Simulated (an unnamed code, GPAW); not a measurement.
## Li3SI (model structure): what the settings do to the optical spectrum

How far do the settings move the optical read-outs of Li3SI (model structure)? The structure is a model built here, which may or may not match a known phase. It was built so: All Br replaced by I and O replaced by S in the Pm-3m structure of Li3BrO. The cell is first relaxed with the unnamed code.

Program: GPAW 26.7.0. Level of theory: DFT, LDA, plane-wave PAW (GPAW data sets), scalar-relativistic, RPA, optical limit. Results are calculated unless marked as measured.

### Step 1. The structure

The structure is cubic, space group Pm-3m (No. 221). The conventional cell has a = 4.427 Å, b = 4.427 Å, c = 4.427 Å, α = 90.00°, β = 90.00°, γ = 90.00°. Nearest to I lie 12 Li at 3.13 Å. S has 6 Li at 2.21 Å nearest. Nearest to Li lie 2 S at 2.21 Å and 4 I at 3.13 Å and 8 Li at 3.13 Å. All Br replaced by I and O replaced by S in the Pm-3m structure of Li3BrO. Farther neighbours and most contacts between anions are not listed.

### Step 2. Relaxation

Spectra hang on bond lengths, so the cell is first brought to its minimum.

This step: DFT, LDA, plane-wave PAW, default files, scalar-relativistic, relaxation (unnamed code).

input.yaml

```yaml
crystal:
  lattice:
    - [4.42744421, 0.0, 0.0]
    - [0.0, 4.42744421, 0.0]
    - [0.0, 0.0, 4.42744421]
  atoms:
    - { symbol: I, position: [0.5, 0.5, 0.5] }
    - { symbol: S, position: [0.0, 0.0, 0.0] }
    - { symbol: Li, position: [0.0, 0.0, 0.5] }
    - { symbol: Li, position: [0.0, 0.5, 0.0] }
    - { symbol: Li, position: [0.5, 0.0, 0.0] }
kpoints:
  mp_grid: { grid: [5, 5, 5] }
scf:
  occupations: { method: fermi_dirac, width: 0.05 }
hamiltonian:
  xc: lda
output:
  forces: true
  stress: true
relax:
  f_tol: 0.02
  max_steps: 50
  cell: {}
```

Run with:

```sh
> dft run input.yaml --threads 1 --pin off --max-ram 4096MiB --backend cpu --events-out ev --progress --plain --runs-dir out
```

Numbers of over 12 decimals in the logs are rounded to 6 here.

The log of the run:

```text
Engine: dft, x86_64-unknown-linux-gnu
Pseudopotentials: kind: paw
Pseudopotential: I, paw, valence charge 17, recommended cutoff 420 eV (normal), I.paw
Pseudopotential: S, paw, valence charge 6, recommended cutoff 420 eV (normal), S.paw
Pseudopotential: Li, paw, valence charge 3, recommended cutoff 420 eV (normal), Li.paw
Functional definition: SPW92
  exchange = slater_x
  correlation = pw_c
[...]
F+E_penalty+E_count = -8836.67589552 eV   max|allowed force component| = 3.334e-30 eV/Å   (the final SCF, on the basis selected at the relaxed cell)
  cell:  # Å, volume = 97.9078 Å³
    - [4.608989, 0, 0]
    - [0, 4.608989, 0]
    - [0, 0, 4.608989]
  atoms:
    - { symbol: I, position: [0.5, 0.5, 0.5] }
    - { symbol: S, position: [0, 0, 0] }
    - { symbol: Li, position: [0, 0, 0.5] }
    - { symbol: Li, position: [0, 0.5, 0] }
    - { symbol: Li, position: [0.5, 0, 0] }
[key lines of the parts left out:]
SCF converged after 5 iterations
Free energy (F): -8836.675896 eV
Fermi energy:    5.277565 eV
P = ⅓ Tr σ = 0.0147 GPa (0.147 kbar)
```

It took 5.5 s on 1 thread of Intel Xeon Platinum 8488C (Sapphire Rapids), shared host; peak memory 0.4 GiB.

Relaxation path:

```
step  energy less that of the first step (eV)  largest force component (eV/Å)  pressure (GPa)  volume (Å³)
   1                                   0.0000                          0.0000            4.97        86.79
   2                                  -0.1303                          0.0000            1.78        93.17
   3                                  -0.1548                          0.0000            0.27        97.16
   4                                  -0.1554                          0.0000            0.02        97.91
  5*                                  -0.1564                          0.0000            0.01        97.91
```

Relaxation steps marked * repeat the geometry before them on a plane-wave basis chosen anew for their cell, so energy and pressure can jump there.

Forces are held to the 48 operations that the run works with; a distortion that breaks them can't arise in this run.

```csv
"conventional cell, symmetrised",before,after,change
a (Å),4.427,4.609,+4.1 %
b (Å),4.427,4.609,+4.1 %
c (Å),4.427,4.609,+4.1 %
volume (Å³/atom),17.36,19.58,+12.8 %
```

Final coordinates:

```
I S Li
1.0
     4.60899    0.00000    0.00000
     0.00000    4.60899    0.00000
     0.00000    0.00000    4.60899
I S Li
1 1 3
Direct
  0.50000 0.50000 0.50000
  0.00000 0.00000 0.00000
  0.00000 0.00000 0.50000
  0.00000 0.50000 0.00000
  0.50000 0.00000 0.00000
```

The relaxation ends with a pressure of 0.01 GPa.

### Step 3. Ground state

The self-consistent density comes first; it also tells whether there is a gap, which decides the occupations and the need for a Drude term.

This step: DFT, LDA, plane-wave PAW (GPAW data sets), scalar-relativistic, ground state (GPAW 26.7.0).

gs.py

```python
from ase import Atoms
from ase.dft.bandgap import bandgap
from gpaw import GPAW, PW, FermiDirac

atoms = Atoms(['I', 'S', 'Li', 'Li', 'Li'],
              cell=[[4.608989248900, 0.000000000000, 0.000000000000],
                    [0.000000000000, 4.608989248900, 0.000000000000],
                    [0.000000000000, 0.000000000000, 4.608989248900]],
              scaled_positions=[[0.500000000000, 0.500000000000, 0.500000000000],
                                [0.000000000000, 1.000000000000, 0.000000000000],
                                [1.000000000000, 1.000000000000, 0.500000000000],
                                [1.000000000000, 0.500000000000, 0.000000000000],
                                [0.500000000000, 0.000000000000, 0.000000000000]],
              pbc=[True, True, True])
atoms.calc = GPAW(mode=PW(500), xc='LDA', kpts={'size': (5, 5, 5), 'gamma': True},
                  occupations=FermiDirac(0.05), maxiter=150, txt='gs.txt')
print('energy (eV)', atoms.get_potential_energy())
print('Fermi level (eV)', atoms.calc.get_fermi_level())
print('valence electrons', atoms.calc.get_number_of_electrons())
print('gap (eV)', bandgap(atoms.calc, output=None)[0])
print('direct gap (eV)', bandgap(atoms.calc, direct=True, output=None)[0])
atoms.calc.write('gs.gpw')
```

Run with:

```sh
> OMP_NUM_THREADS=1 python gs.py
```

The log of the run:

```text
__  _  _
 | _ |_)|_||  |
 |__||  | ||/\| - 26.7.0

Versions:
  Python: 3.12.14
  ASE:    3.29.0
  Numpy:  2.5.5
  Scipy:  1.18.1
  Libxc:  7.0.0

Input parameters:
  mode=PW(ecut=500.0),
  kpts=MonkhorstPack(size=(5, 5, 5), gamma=True),
  maxiter=150,
  occupations=Occupations(name='fermi-dirac', width=0.05, fixmagmom=False),
  xc=XC(name='LDA')

Diagonalizing LCAO Hamiltonian
Converting LCAO to pw mode
[...]
|          1 |        -8.364 |     2.000 |
|          2 |        -0.483 |     2.000 |
[...]
|         12 |        11.899 |     0.000 |
|         13 |        11.899 |     0.000 |

Gap: 3.539 eV
Transition (v -> c):
  (s=0, k=7, n=7, [0.40, 0.40, 0.00]) -> (s=0, k=7, n=8, [0.40, 0.40, 0.00])
No difference between direct/indirect transitions

--- standard output ---
energy (eV) -19.081159
Fermi level (eV) 3.862946
valence electrons 16.0
gap (eV) 3.538729
direct gap (eV) 3.538729
[key lines of the parts left out:]
Converged in 8 steps
Free energy:     -19.081159
dipole moment: (-20.038691, -20.038691, -20.038691)  # |e|*Ang
```

This step gave:

| Quantity | Value |
| --- | --- |
| energy | -19.08 eV |
| Fermi energy | 3.863 eV |
| gap on the k-mesh | 3.539 eV |
| direct gap on the mesh | 3.539 eV |
| electrons | 16 |

There is a gap, 3.54 eV on this mesh (points off the mesh can give less), so no carriers' term is needed.

### Step 4. Bands for the response

The response needs many more empty bands than the density does.

This step: DFT, LDA, plane-wave PAW (GPAW data sets), scalar-relativistic, bands at fixed density (GPAW 26.7.0).

nscf.py

```python
from ase.dft.bandgap import bandgap
from gpaw import GPAW, FermiDirac

calc = GPAW('gs.gpw').fixed_density(kpts={'size': (6, 6, 6), 'gamma': True}, nbands=47, convergence={'bands': 41},
                                    occupations=FermiDirac(0.001), txt='nscf.txt')
print('gap (eV)', bandgap(calc, output=None)[0])
print('direct gap (eV)', bandgap(calc, direct=True, output=None)[0])
print('top band over the Fermi level (eV)', min(calc.get_eigenvalues(kpt=k)[40] for k in range(len(calc.get_ibz_k_points()))) - calc.get_fermi_level())
calc.write('full.gpw', mode='all')
```

Run with:

```sh
> OMP_NUM_THREADS=1 python nscf.py
```

The log of the run:

```text
Diagonalizing LCAO Hamiltonian
Converting LCAO to pw mode
convergence criteria:
- Maximum integral of absolute [eigenst]ate change: 4e-08 eV^2 / valence electron
maximum number of iterations: 150

SCF iterations
|iter     |      energy | eigst |  dens |
|iter:   1||             | +3.56 |       |
|iter:   2||             | +2.25 |       |
|iter:   3||             | +1.28 |       |
[...]
|iter:  11||             | -6.01 |       |
|iter:  12||             | -6.73 |       |
|iter:  13||             | -7.42c|       |
SCF steps: 13
  __  _  _
 | _ |_)|_||  |
 |__||  | ||/\| - 26.7.0

Versions:
  Python: 3.12.14
  ASE:    3.29.0
  Numpy:  2.5.5
  Scipy:  1.18.1
  Libxc:  7.0.0

Input parameters:
  mode=PW(ecut=500.0),
  convergence={'bands': 41},
  gpts=array([24, 24, 24]),
  kpts=MonkhorstPack(size=(6, 6, 6), gamma=True),
  maxiter=150,
  nbands=47,
  occupations=Occupations(name='fermi-dirac', width=0.001, fixmagmom=False),
  parallel={},
  xc=XC(name='LDA')

--- standard output ---
gap (eV) 3.222722
direct gap (eV) 3.222722
top band over the Fermi level (eV) 21.397454
```

This step gave:

```
gap on the k-mesh      : 3.223 eV
direct gap on the mesh : 3.223 eV
```

### Step 5. Dielectric function, RPA

Transitions between filled and empty bands, summed over the zone, give the optical response, so mesh, band count and broadening shape it.

The induced potential is part of this response.

This step: DFT, LDA, plane-wave PAW (GPAW data sets), scalar-relativistic, RPA, optical limit (GPAW 26.7.0).

df.py

```python
from gpaw.response.df import DielectricFunction

df = DielectricFunction('full.gpw', frequencies={'type': 'nonlinear', 'domega0': 0.03, 'omega2': 8},
                        ecut=80,
                        eta=0.05,
                        nbands=41,
                        txt='df.txt')
for direction in ['x']:
    df.get_dielectric_function(xc='RPA', direction=direction, filename=f'df_{direction}.csv')
```

Run with:

```sh
> OMP_NUM_THREADS=1 python df.py
```

The log of the run:

```text
Using integrator: PointIntegrator
NonLinearFrequencyDescriptor(from 0.000 to 38.041 eV, 428 points)
Nonperiodic BCs:  [False False False]
Using integrator: PointIntegrator
NonLinearFrequencyDescriptor(from 0.000 to 38.041 eV, 428 points)
Nonperiodic BCs:  [False False False]

Calculating chi0 body with:
    Ground state adapter containing:
    Number of spins: 1
    Number of kpoints: 216
    Number of irreducible kpoints: 20
    Number of completely occupied states: 8
    Number of partially occupied states: 8

    Linear response parametrization:
    q_c: [0.0, 0.0, 0.0]
[...]
Calculating chi0 optical extensions with:
    Ground state adapter containing:
    Number of spins: 1
    Number of kpoints: 216
    Number of irreducible kpoints: 20
    Number of completely occupied states: 8
    Number of partially occupied states: 8

    Linear response parametrization:
    Number of frequency points: 428
    Planewave cutoff: 80.0
    Number of bands: 41
    Number of planewaves: 171
    Broadening (eta): 0.05
Integrating chi0 head and wings.

Symmetries of q_c:
    Direct symmetries (Uq -> q): 48
    Indirect symmetries (TUq -> q): 0
In total 48 allowed symmetries.

20 groups of equivalent kpoints. 90.740741% reduction.

Integral kind: spectral function wings
```

Read-outs, printed or worked out from the files:

```
electronic dielectric constant ε∞, mean over x, y and z (by symmetry where fewer were run) : 4.146
```

The Im ε, E ∥ x has structure finer than the step of the table below, so its rows give means over 0.5 eV, whole bins alone (the curve runs from 0 to 15.0 eV). Peaks (eV: height): 4.93: 8.17, 5.17: 7.61, 5.37: 7.55, 5.82: 9.66, 6.44: 4.92, 6.93: 7.01, 7.73: 5.40.

Sum at mesh points, not converged in k; values under the direct gap are tails of Lorentzian lines. The Im ε, E ∥ x by photon energy; means over each step:

photon energy (eV), Im ε, E ∥ x and a bar:
```
      0.5       0.00 
      1.0       0.01 
      1.5       0.02 
      2.0       0.02 
      2.5       0.04 
      3.0       0.24 #
      3.5       0.28 #
      4.0       1.61 #######
      4.5       3.70 ################
      5.0       7.03 ##############################
      5.5       6.79 #############################
      6.0       6.41 ###########################
      6.5       4.31 ##################
      7.0       4.94 #####################
      7.5       3.87 #################
      8.0       3.28 ##############
      8.5       2.28 ##########
      9.0       2.39 ##########
      9.5       2.36 ##########
     10.0       2.45 ##########
     10.5       1.63 #######
     11.0       1.86 ########
     11.5       1.52 ######
     12.0       1.26 #####
     12.5       1.20 #####
     13.0       1.16 #####
     13.5       0.80 ###
     14.0       1.00 ####
     14.5       0.84 ####
```

### Step 6. Long-range kernel, α = 0.8 with scissors of 0.5 eV

A model kernel that shifts strength to the edge, as excitons do.

This step: DFT, LDA, plane-wave PAW (GPAW data sets), scalar-relativistic, linear-response TDDFT with the long-range kernel, α = 0.8, optical limit (GPAW 26.7.0).

Edit df.py of step 5 so:

```diff
@@ -6,4 +6,5 @@
                         nbands=41,
+                        eshift=0.5,
                         txt='df.txt')
 for direction in ['x']:
-    df.get_dielectric_function(xc='RPA', direction=direction, filename=f'df_{direction}.csv')
+    df.get_dielectric_function(xc='LR0.8', direction=direction, filename=f'df_{direction}.csv')
```

Run with:

```sh
> OMP_NUM_THREADS=1 python df.py
```

The log of the run:

```text
Using integrator: PointIntegrator
NonLinearFrequencyDescriptor(from 0.000 to 38.041 eV, 428 points)
Nonperiodic BCs:  [False False False]
Using integrator: PointIntegrator
NonLinearFrequencyDescriptor(from 0.000 to 38.041 eV, 428 points)
Nonperiodic BCs:  [False False False]

Calculating chi0 body with:
    Ground state adapter containing:
    Number of spins: 1
    Number of kpoints: 216
    Number of irreducible kpoints: 20
    Number of completely occupied states: 8
    Number of partially occupied states: 8

    Linear response parametrization:
    q_c: [0.0, 0.0, 0.0]
[...]
Calculating chi0 optical extensions with:
    Ground state adapter containing:
    Number of spins: 1
    Number of kpoints: 216
    Number of irreducible kpoints: 20
    Number of completely occupied states: 8
    Number of partially occupied states: 8

    Linear response parametrization:
    Number of frequency points: 428
    Planewave cutoff: 80.0
    Number of bands: 41
    Number of planewaves: 171
    Broadening (eta): 0.05
Integrating chi0 head and wings.

Symmetries of q_c:
    Direct symmetries (Uq -> q): 48
    Indirect symmetries (TUq -> q): 0
In total 48 allowed symmetries.

20 groups of equivalent kpoints. 90.740741% reduction.

Integral kind: spectral function wings
```

This step gave:

| Quantity | Value |
| --- | --- |
| electronic dielectric constant ε∞, mean over x, y and z (by symmetry where fewer were run) | 4.645 |

The Im ε has structure finer than the step of the table below, so its rows give means over 0.5 eV, whole bins alone (the curve runs from 0 to 15.0 eV). Peaks (eV: height): base run 4.93: 8.17, 5.17: 7.61, 5.37: 7.55, 5.82: 9.66, 6.44: 4.92, 6.93: 7.01, 7.73: 5.40; long-range kernel, α = 0.8 with scissors of 0.5 eV 4.42: 7.13, 4.89: 13.2, 5.17: 17.1, 7.38: 6.67.

The runs together. Im ε against photon energy; means over each step:

```csv
photon energy (eV),base run,"long-range kernel, α = 0.8 with scissors of 0.5 eV"
0.5,0.00444,0.00522
1.0,0.00941,0.0110
1.5,0.0157,0.0182
2.0,0.0248,0.0282
2.5,0.0415,0.0440
3.0,0.239,0.0759
3.5,0.281,0.482
4.0,1.61,0.628
4.5,3.70,4.26
5.0,7.03,11.1
5.5,6.79,10.1
6.0,6.41,7.98
6.5,4.31,5.04
7.0,4.94,4.10
7.5,3.87,4.33
8.0,3.28,3.41
8.5,2.28,2.54
9.0,2.39,1.98
9.5,2.36,2.24
10.0,2.45,2.06
10.5,1.63,2.05
11.0,1.86,1.42
11.5,1.52,1.62
12.0,1.26,1.33
12.5,1.20,1.10
13.0,1.16,1.06
13.5,0.802,0.996
14.0,0.999,0.692
14.5,0.836,0.905
```

ε∞ goes from 4.15 to 4.65. Kernel and scissors change together here, so their effects are mixed.

(Part 1 of 2 ends here.)

[Machine, clock and banner lines and Python warnings are left out of the logs.]

[Logs are printed without paths, hosts, clocks, repeated set-up lines and the standing remarks that a program may print on its own settings, such as how far it seeks lower states.]

[Hosts, paths, dates, database ids (printed as entryN), source tags and the programs' standing remarks are cut or masked in the printed files.]
